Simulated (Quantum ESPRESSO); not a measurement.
# GaN (F-43m): what a setting does to the phonons, part 3 of 4

Wanted: convergence of the phonon frequencies of GaN (F-43m).

Quantum ESPRESSO 7.5; DFT LDA, scalar-relativistic, plane waves, PseudoDojo norm-conserving pseudopotentials.

So far. Step 6 (Zone-centre analysis): The rule moves no optical mode by more than 0.1 cm⁻¹. Step 7 (The LO-TO splitting (1 0 0)): The field moves one mode, from 554 to 734 cm⁻¹; the others stay. The relaxed cell has a = 4.453 Å (conventional setting).

### 11. Zone-centre response, k mesh 3×3×3

It starts from a fresh copy of the ground state of step 10.

File ph.in:

```
phonons
&INPUTPH
  prefix = 'x'
  outdir = './tmp'
  fildyn = 's.dyn'
  tr2_ph = 1.0d-18
  epsil  = .true.
/
0.000000000000 0.000000000000 0.000000000000
```

On the command line:

```
OMP_NUM_THREADS=1 mpirun -n 4 ph.x -nk 4 -in ph.in > ph.out
```

Output:

```text
[banners, grids, parts of the stress and lines that vanish by symmetry left out]
[banner, memory and clock lines left out]
Program PHONON v.7.5

[...]
Exchange-correlation= PW
                           (   1   4   0   0   0   0   0)
[...]
kinetic-energy cut-off    =      84.0000  Ry
     charge density cut-off    =     336.0000  Ry
     convergence threshold     =      1.0E-18
[...]
Exchange-correlation= PW
                           (   1   4   0   0   0   0   0)
[...]
q = (   0.0000000   0.0000000   0.0000000 )
     25 Sym.Ops. (with q -> -q+G )
     G cutoff =  301.3298  (  15473 G-vectors)     FFT grid: ( 36, 36, 36)
     number of k points=     4
[...]
Mode symmetry, T_d (-43m)  point group:
[...]
Dielectric constant
[...]
End of electric fields calculation
          Dielectric constant in cartesian axis
          (      12.810136684      -0.000000000       0.000000000 )
[...]
Ey  (       -0.00000        2.56290        0.00000 )
      Ez  (       -0.00000        0.00000        2.56290 )
           atom    2  N     Mean Z*:       -4.09754
      Ex  (       -4.09754       -0.00000       -0.00000 )
      Ey  (       -0.00000       -4.09754        0.00000 )
      Ez  (       -0.00000       -0.00000       -4.09754 )
          Effective charges Sum: Mean:       -1.53464
[...]
Effective charges (d Force / dE) in cartesian axis with asr applied:
           atom    1  Ga    Mean Z*:        3.33022
[...]
atom    2  N     Mean Z*:       -3.33022
[...]
q = (    0.000000000   0.000000000   0.000000000 )
[...]
freq (    1) =      -0.027793 [THz] =      -0.927068 [cm-1]
     freq (    2) =      -0.027793 [THz] =      -0.927068 [cm-1]
     freq (    3) =      -0.027793 [THz] =      -0.927068 [cm-1]
     freq (    4) =      16.630607 [THz] =     554.737340 [cm-1]
     freq (    5) =      16.630607 [THz] =     554.737340 [cm-1]
     freq (    6) =      16.630607 [THz] =     554.737340 [cm-1]
[...]
Mode symmetry, T_d (-43m)  point group:
     freq (   1-   3) =         -0.9  [cm-1]   --> T_2  G_15 P_4   I+R
     freq (   4-   6) =        554.7  [cm-1]   --> T_2  G_15 P_4   I+R
```

Wall time 9.5 s (4 MPI ranks of Intel Xeon Platinum 8488C (Sapphire Rapids), shared host).

### 12. Self-consistent run for the response, k mesh 4×4×4

File scf.in:

```
&CONTROL
  calculation = 'scf'
  prefix      = 'x'
  outdir      = './tmp'
  pseudo_dir  = './pseudo'
  tprnfor     = .true.
  tstress     = .true.
/
&SYSTEM
  ibrav       = 0
  nat         = 2
  ntyp        = 2
  ecutwfc     = 84.0
  occupations = 'fixed'
  nbnd        = 11
/
&ELECTRONS
  conv_thr         = 1.0d-12
  mixing_beta      = 0.7
  electron_maxstep = 100
/
ATOMIC_SPECIES
 Ga     69.7230  Ga.upf
 N      14.0070  N.upf
CELL_PARAMETERS angstrom
    -2.226472963    0.000000000    2.226472963
     0.000000000    2.226472963    2.226472963
    -2.226472963    2.226472963    0.000000000
ATOMIC_POSITIONS crystal
 Ga     0.000000000   0.000000000   0.000000000
 N      0.750000000   0.750000000   0.750000000
K_POINTS automatic
 4 4 4 0 0 0
```

On the command line:

```
OMP_NUM_THREADS=1 mpirun -n 4 pw.x -nk 4 -in scf.in > scf.out
```

Output:

```text
[banners, grids, parts of the stress and lines that vanish by symmetry left out]
[banner, memory and clock lines left out]
Program PWSCF v.7.5

[...]
kinetic-energy cutoff     =      84.0000  Ry
     charge density cutoff     =     336.0000  Ry
     scf convergence threshold =      1.0E-12
[...]
Exchange-correlation= SLA  PW   NOGX NOGC
                           (   1   4   0   0   0   0   0)
[...]
24 Sym. Ops. (no inversion) found
[...]
number of k points=     8
[...]
End of self-consistent calculation
[...]
highest occupied, lowest unoccupied level (ev):    10.8621   12.8486
!    total energy              =    -173.54474154 Ry
[...]
convergence has been achieved in  16 iterations
[...]
atom    1 type  1   force =     0.00000000   -0.00000000   -0.00000000
     atom    2 type  2   force =     0.00000000    0.00000000   -0.00000000
     Total force =     0.000000     Total SCF correction =     0.000000
[...]
total   stress  (Ry/bohr**3)                   (kbar)     P=       -0.54
[...]
XML data file, charge density, pseudopotentials, collected wavefunctions
```

The job ended after 2.3 s (4 MPI ranks; 8.2 s of CPU time).

### 13. Zone-centre response, k mesh 4×4×4

It starts from a fresh copy of the ground state of step 12.

ph.in is that of step 11.

On the command line:

```
OMP_NUM_THREADS=1 mpirun -n 4 ph.x -nk 4 -in ph.in > ph.out
```

Output:

```text
[banners, grids, parts of the stress and lines that vanish by symmetry left out]
[banner, memory and clock lines left out]
Program PHONON v.7.5

[...]
Exchange-correlation= PW
                           (   1   4   0   0   0   0   0)
[...]
kinetic-energy cut-off    =      84.0000  Ry
     charge density cut-off    =     336.0000  Ry
     convergence threshold     =      1.0E-18
[...]
Exchange-correlation= PW
                           (   1   4   0   0   0   0   0)
[...]
q = (   0.0000000   0.0000000   0.0000000 )
     25 Sym.Ops. (with q -> -q+G )
     G cutoff =  301.3298  (  15473 G-vectors)     FFT grid: ( 36, 36, 36)
     number of k points=     8
[...]
Mode symmetry, T_d (-43m)  point group:
[...]
Dielectric constant
[...]
End of electric fields calculation
          Dielectric constant in cartesian axis
          (       8.408549159      -0.000000000      -0.000000000 )
[...]
Ey  (       -0.00000        2.61875        0.00000 )
      Ez  (       -0.00000        0.00000        2.61875 )
           atom    2  N     Mean Z*:       -3.15569
      Ex  (       -3.15569        0.00000       -0.00000 )
      Ey  (       -0.00000       -3.15569        0.00000 )
      Ez  (       -0.00000        0.00000       -3.15569 )
          Effective charges Sum: Mean:       -0.53694
[...]
Effective charges (d Force / dE) in cartesian axis with asr applied:
           atom    1  Ga    Mean Z*:        2.88722
[...]
atom    2  N     Mean Z*:       -2.88722
[...]
q = (    0.000000000   0.000000000   0.000000000 )
[...]
freq (    1) =       0.075621 [THz] =       2.522438 [cm-1]
     freq (    2) =       0.075621 [THz] =       2.522438 [cm-1]
     freq (    3) =       0.075621 [THz] =       2.522438 [cm-1]
     freq (    4) =      16.613248 [THz] =     554.158288 [cm-1]
     freq (    5) =      16.613248 [THz] =     554.158288 [cm-1]
     freq (    6) =      16.613248 [THz] =     554.158288 [cm-1]
[...]
Mode symmetry, T_d (-43m)  point group:
     freq (   1-   3) =          2.5  [cm-1]   --> T_2  G_15 P_4   I+R
     freq (   4-   6) =        554.2  [cm-1]   --> T_2  G_15 P_4   I+R
```

The job ended after 16 s (4 MPI ranks; 61 s of CPU time).

### 14. Self-consistent run for the response, k mesh 6×6×6

Changes to scf.in since step 12:

```diff
@@ -32,2 +32,2 @@
 K_POINTS automatic
- 4 4 4 0 0 0
+ 6 6 6 0 0 0
```

On the command line:

```
OMP_NUM_THREADS=1 mpirun -n 4 pw.x -nk 4 -in scf.in > scf.out
```

Output:

```text
[banners, grids, parts of the stress and lines that vanish by symmetry left out]
[banner, memory and clock lines left out]
Program PWSCF v.7.5

[...]
kinetic-energy cutoff     =      84.0000  Ry
     charge density cutoff     =     336.0000  Ry
     scf convergence threshold =      1.0E-12
[...]
Exchange-correlation= SLA  PW   NOGX NOGC
                           (   1   4   0   0   0   0   0)
[...]
24 Sym. Ops. (no inversion) found
[...]
number of k points=    16
[...]
End of self-consistent calculation
[...]
highest occupied, lowest unoccupied level (ev):    10.8205   12.8279
!    total energy              =    -173.54914366 Ry
[...]
convergence has been achieved in  14 iterations
[...]
atom    1 type  1   force =     0.00000000    0.00000000    0.00000000
     atom    2 type  2   force =     0.00000000   -0.00000000    0.00000000
     Total force =     0.000000     Total SCF correction =     0.000000
[...]
total   stress  (Ry/bohr**3)                   (kbar)     P=       -0.31
[...]
XML data file, charge density, pseudopotentials, collected wavefunctions
```

Run time: 2.8 s. Hardware: 4 MPI ranks; 10 s of CPU time.

### 15. Zone-centre response, k mesh 6×6×6

It starts from a fresh copy of the ground state of step 14.

ph.in is that of step 13.

On the command line:

```
OMP_NUM_THREADS=1 mpirun -n 4 ph.x -nk 4 -in ph.in > ph.out
```

Output:

```text
[banners, grids, parts of the stress and lines that vanish by symmetry left out]
[banner, memory and clock lines left out]
Program PHONON v.7.5

[...]
Exchange-correlation= PW
                           (   1   4   0   0   0   0   0)
[...]
kinetic-energy cut-off    =      84.0000  Ry
     charge density cut-off    =     336.0000  Ry
     convergence threshold     =      1.0E-18
[...]
Exchange-correlation= PW
                           (   1   4   0   0   0   0   0)
[...]
q = (   0.0000000   0.0000000   0.0000000 )
     25 Sym.Ops. (with q -> -q+G )
     G cutoff =  301.3298  (  15473 G-vectors)     FFT grid: ( 36, 36, 36)
     number of k points=    16
[...]
Mode symmetry, T_d (-43m)  point group:
[...]
Dielectric constant
[...]
End of electric fields calculation
          Dielectric constant in cartesian axis
          (       6.305461960       0.000000000      -0.000000000 )
[...]
Ey  (        0.00000        2.64185       -0.00000 )
      Ez  (        0.00000       -0.00000        2.64185 )
           atom    2  N     Mean Z*:       -2.72146
      Ex  (       -2.72146        0.00000        0.00000 )
      Ey  (        0.00000       -2.72146       -0.00000 )
      Ez  (        0.00000       -0.00000       -2.72146 )
          Effective charges Sum: Mean:       -0.07961
[...]
Effective charges (d Force / dE) in cartesian axis with asr applied:
           atom    1  Ga    Mean Z*:        2.68165
[...]
atom    2  N     Mean Z*:       -2.68165
[...]
q = (    0.000000000   0.000000000   0.000000000 )
[...]
freq (    1) =       0.095859 [THz] =       3.197500 [cm-1]
     freq (    2) =       0.095859 [THz] =       3.197500 [cm-1]
     freq (    3) =       0.095859 [THz] =       3.197500 [cm-1]
     freq (    4) =      16.605397 [THz] =     553.896411 [cm-1]
     freq (    5) =      16.605397 [THz] =     553.896411 [cm-1]
     freq (    6) =      16.605397 [THz] =     553.896411 [cm-1]
[...]
Mode symmetry, T_d (-43m)  point group:
     freq (   1-   3) =          3.2  [cm-1]   --> T_2  G_15 P_4   I+R
     freq (   4-   6) =        553.9  [cm-1]   --> T_2  G_15 P_4   I+R
```

Run time: 28 s. Hardware: 4 MPI ranks; 1.9 min of CPU time.

### 16. Ground state, k mesh 8×8×8

Changes to scf.in since step 14:

```diff
@@ -32,2 +32,2 @@
 K_POINTS automatic
- 6 6 6 0 0 0
+ 8 8 8 0 0 0
```

On the command line:

```
OMP_NUM_THREADS=1 mpirun -n 4 pw.x -nk 4 -in scf.in > scf.out
```

Output:

```text
[banners, grids, parts of the stress and lines that vanish by symmetry left out]
[banner, memory and clock lines left out]
Program PWSCF v.7.5

[...]
kinetic-energy cutoff     =      84.0000  Ry
     charge density cutoff     =     336.0000  Ry
     scf convergence threshold =      1.0E-12
[...]
Exchange-correlation= SLA  PW   NOGX NOGC
                           (   1   4   0   0   0   0   0)
[...]
24 Sym. Ops. (no inversion) found
[...]
number of k points=    29
[...]
End of self-consistent calculation
[...]
highest occupied, lowest unoccupied level (ev):    10.8164   12.8258
!    total energy              =    -173.54943511 Ry
[...]
convergence has been achieved in  14 iterations
[...]
atom    1 type  1   force =    -0.00000000   -0.00000000   -0.00000000
     atom    2 type  2   force =    -0.00000000   -0.00000000    0.00000000
     Total force =     0.000000     Total SCF correction =     0.000000
[...]
total   stress  (Ry/bohr**3)                   (kbar)     P=       -0.01
[...]
XML data file, charge density, pseudopotentials, collected wavefunctions
```

Elapsed: 4 s, on 4 MPI ranks.

### 17. Linear response at Γ, k mesh 8×8×8

It starts from a fresh copy of the ground state of step 16.

ph.in is that of step 15.

On the command line:

```
OMP_NUM_THREADS=1 mpirun -n 4 ph.x -nk 4 -in ph.in > ph.out
```

Output:

```text
[banners, grids, parts of the stress and lines that vanish by symmetry left out]
[banner, memory and clock lines left out]
Program PHONON v.7.5

[...]
Exchange-correlation= PW
                           (   1   4   0   0   0   0   0)
[...]
kinetic-energy cut-off    =      84.0000  Ry
     charge density cut-off    =     336.0000  Ry
     convergence threshold     =      1.0E-18
[...]
Exchange-correlation= PW
                           (   1   4   0   0   0   0   0)
[...]
q = (   0.0000000   0.0000000   0.0000000 )
     25 Sym.Ops. (with q -> -q+G )
     G cutoff =  301.3298  (  15473 G-vectors)     FFT grid: ( 36, 36, 36)
     number of k points=    29
[...]
Mode symmetry, T_d (-43m)  point group:
[...]
Dielectric constant
[...]
End of electric fields calculation
          Dielectric constant in cartesian axis
          (       5.893847051      -0.000000000      -0.000000000 )
[...]
Ey  (       -0.00000        2.64481        0.00000 )
      Ez  (       -0.00000        0.00000        2.64481 )
           atom    2  N     Mean Z*:       -2.65868
      Ex  (       -2.65868        0.00000        0.00000 )
      Ey  (        0.00000       -2.65868        0.00000 )
      Ez  (        0.00000        0.00000       -2.65868 )
          Effective charges Sum: Mean:       -0.01386
[...]
Effective charges (d Force / dE) in cartesian axis with asr applied:
           atom    1  Ga    Mean Z*:        2.65174
[...]
atom    2  N     Mean Z*:       -2.65174
[...]
q = (    0.000000000   0.000000000   0.000000000 )
[...]
freq (    1) =       0.073962 [THz] =       2.467091 [cm-1]
     freq (    2) =       0.073962 [THz] =       2.467091 [cm-1]
     freq (    3) =       0.073962 [THz] =       2.467091 [cm-1]
     freq (    4) =      16.604814 [THz] =     553.876972 [cm-1]
     freq (    5) =      16.604814 [THz] =     553.876972 [cm-1]
     freq (    6) =      16.604814 [THz] =     553.876972 [cm-1]
[...]
Mode symmetry, T_d (-43m)  point group:
     freq (   1-   3) =          2.5  [cm-1]   --> T_2  G_15 P_4   I+R
     freq (   4-   6) =        553.9  [cm-1]   --> T_2  G_15 P_4   I+R
```

It took 53 s on 4 MPI ranks.

### 18. Zone-centre response, k mesh 12×12×12

It starts from a fresh copy of the ground state of step 4.

ph.in is that of step 17.

Output:

```text
[banners, grids, parts of the stress and lines that vanish by symmetry left out]
[banner, memory and clock lines left out]
Program PHONON v.7.5

[...]
Exchange-correlation= PW
                           (   1   4   0   0   0   0   0)
[...]
kinetic-energy cut-off    =      84.0000  Ry
     charge density cut-off    =     336.0000  Ry
     convergence threshold     =      1.0E-18
[...]
Exchange-correlation= PW
                           (   1   4   0   0   0   0   0)
[...]
q = (   0.0000000   0.0000000   0.0000000 )
     25 Sym.Ops. (with q -> -q+G )
     G cutoff =  301.3298  (  15473 G-vectors)     FFT grid: ( 36, 36, 36)
     number of k points=    72
[...]
Mode symmetry, T_d (-43m)  point group:
[...]
Dielectric constant
[...]
End of electric fields calculation
          Dielectric constant in cartesian axis
          (       5.764477823       0.000000000       0.000000000 )
[...]
Ey  (       -0.00000        2.64536        0.00000 )
      Ez  (       -0.00000        0.00000        2.64536 )
           atom    2  N     Mean Z*:       -2.64582
      Ex  (       -2.64582       -0.00000       -0.00000 )
      Ey  (       -0.00000       -2.64582        0.00000 )
      Ez  (       -0.00000        0.00000       -2.64582 )
          Effective charges Sum: Mean:       -0.00046
[...]
Effective charges (d Force / dE) in cartesian axis with asr applied:
           atom    1  Ga    Mean Z*:        2.64559
[...]
atom    2  N     Mean Z*:       -2.64559
[...]
q = (    0.000000000   0.000000000   0.000000000 )
[...]
freq (    1) =      -0.109074 [THz] =      -3.638313 [cm-1]
     freq (    2) =      -0.109074 [THz] =      -3.638313 [cm-1]
     freq (    3) =      -0.109074 [THz] =      -3.638313 [cm-1]
     freq (    4) =      16.604509 [THz] =     553.866818 [cm-1]
     freq (    5) =      16.604509 [THz] =     553.866818 [cm-1]
     freq (    6) =      16.604509 [THz] =     553.866818 [cm-1]
[...]
Mode symmetry, T_d (-43m)  point group:
     freq (   1-   3) =         -3.6  [cm-1]   --> T_2  G_15 P_4   I+R
     freq (   4-   6) =        553.9  [cm-1]   --> T_2  G_15 P_4   I+R
```

The job ended after 2 min (4 MPI ranks).

The highest optical mode without the LO-TO term lies at 553.9 cm⁻¹, -0.0 from the run before.

### 19. Self-consistent run for the response, k mesh 16×16×16

Changes to scf.in since step 16:

```diff
@@ -32,2 +32,2 @@
 K_POINTS automatic
- 8 8 8 0 0 0
+ 16 16 16 0 0 0
```

On the command line:

```
OMP_NUM_THREADS=1 mpirun -n 4 pw.x -nk 4 -in scf.in > scf.out
```

Output:

```text
[banners, grids, parts of the stress and lines that vanish by symmetry left out]
[banner, memory and clock lines left out]
Program PWSCF v.7.5

[...]
kinetic-energy cutoff     =      84.0000  Ry
     charge density cutoff     =     336.0000  Ry
     scf convergence threshold =      1.0E-12
[...]
Exchange-correlation= SLA  PW   NOGX NOGC
                           (   1   4   0   0   0   0   0)
[...]
24 Sym. Ops. (no inversion) found
[...]
number of k points=   145
[...]
End of self-consistent calculation
[...]
highest occupied, lowest unoccupied level (ev):    10.8158   12.8255
!    total energy              =    -173.54946822 Ry
[...]
convergence has been achieved in  18 iterations
[...]
atom    1 type  1   force =     0.00000000    0.00000000    0.00000000
     atom    2 type  2   force =    -0.00000000   -0.00000000    0.00000000
     Total force =     0.000000     Total SCF correction =     0.000000
[...]
total   stress  (Ry/bohr**3)                   (kbar)     P=        0.09
[...]
XML data file, charge density, pseudopotentials, collected wavefunctions
```

Wall time 15 s (4 MPI ranks); 60 s of CPU time.

### 20. Linear response at Γ, k mesh 16×16×16

It starts from a fresh copy of the ground state of step 19.

ph.in is that of step 18.

On the command line:

```
OMP_NUM_THREADS=1 mpirun -n 4 ph.x -nk 4 -in ph.in > ph.out
```

Output:

```text
[banners, grids, parts of the stress and lines that vanish by symmetry left out]
[banner, memory and clock lines left out]
Program PHONON v.7.5

[...]
Exchange-correlation= PW
                           (   1   4   0   0   0   0   0)
[...]
kinetic-energy cut-off    =      84.0000  Ry
     charge density cut-off    =     336.0000  Ry
     convergence threshold     =      1.0E-18
[...]
Exchange-correlation= PW
                           (   1   4   0   0   0   0   0)
[...]
q = (   0.0000000   0.0000000   0.0000000 )
     25 Sym.Ops. (with q -> -q+G )
     G cutoff =  301.3298  (  15473 G-vectors)     FFT grid: ( 36, 36, 36)
     number of k points=   145
[...]
Mode symmetry, T_d (-43m)  point group:
[...]
Dielectric constant
[...]
End of electric fields calculation
          Dielectric constant in cartesian axis
          (       5.753962699       0.000000000       0.000000000 )
[...]
Ey  (        0.00000        2.64539       -0.00000 )
      Ez  (        0.00000       -0.00000        2.64539 )
           atom    2  N     Mean Z*:       -2.64527
      Ex  (       -2.64527        0.00000        0.00000 )
      Ey  (        0.00000       -2.64527       -0.00000 )
      Ez  (        0.00000        0.00000       -2.64527 )
          Effective charges Sum: Mean:        0.00012
[...]
Effective charges (d Force / dE) in cartesian axis with asr applied:
           atom    1  Ga    Mean Z*:        2.64533
[...]
atom    2  N     Mean Z*:       -2.64533
[...]
q = (    0.000000000   0.000000000   0.000000000 )
[...]
freq (    1) =       0.051011 [THz] =       1.701547 [cm-1]
     freq (    2) =       0.051011 [THz] =       1.701547 [cm-1]
     freq (    3) =       0.051011 [THz] =       1.701547 [cm-1]
     freq (    4) =      16.604490 [THz] =     553.866160 [cm-1]
     freq (    5) =      16.604490 [THz] =     553.866160 [cm-1]
     freq (    6) =      16.604490 [THz] =     553.866160 [cm-1]
[...]
Mode symmetry, T_d (-43m)  point group:
     freq (   1-   3) =          1.7  [cm-1]   --> T_2  G_15 P_4   I+R
     freq (   4-   6) =        553.9  [cm-1]   --> T_2  G_15 P_4   I+R
```

Wall time 3.9 min (4 MPI ranks).

The highest optical mode without the LO-TO term lies at 553.9 cm⁻¹, +0.0 from the run before.

### 21. The series together: k divisions

No sum rule. Series, by row:

```tsv
k divisions (longest)	mode 1 (cm⁻¹)	mode 2 (cm⁻¹)	mode 3 (cm⁻¹)	mode 4 (cm⁻¹)	mode 5 (cm⁻¹)	mode 6 (cm⁻¹)	mean ε∞	pressure (GPa)	CPU time (s)
2	1.93	1.93	1.93	560.8	560.8	560.8	34.29	3.4	49.1
3	-0.93	-0.93	-0.93	554.7	554.7	554.7	12.81	0.35	43.4
4	2.52	2.52	2.52	554.2	554.2	554.2	8.409	-0.05	69.4
6	3.2	3.2	3.2	553.9	553.9	553.9	6.305	-0.03	122.3
8	2.47	2.47	2.47	553.9	553.9	553.9	5.894	0	226.5
12	-3.64	-3.64	-3.64	553.9	553.9	553.9	5.765	0.01	495.6
16	1.7	1.7	1.7	553.9	553.9	553.9	5.754	0.01	1001
```

Shifts of the modes along the series. Frequency less that of the tightest run, optical mode 1 against k divisions:

```tsv
k divisions	frequency less that of the tightest run, optical mode 1 (cm⁻¹)
2.00	6.91
3.00	0.87
4.00	0.29
6.00	0.03
8.00	0.01
12.00	0
16.00	0
```

The optical modes lie up to 6.9 cm⁻¹ from the reference run of the series, and 0.00 cm⁻¹ in the run next to it. These are the frequencies of ph.x before the sum rule.

(Continued in part 4 of 4.)

[Host names and launcher messages were left out of these logs when they were recorded.]

[Logs are printed without paths, hosts, clocks, repeated set-up lines and the standing remarks that a program may print on its own settings, such as how far it seeks lower states.]

[Hosts, paths, dates, database ids (printed as entryN), source tags and the programs' standing remarks are cut or masked in the printed files.]
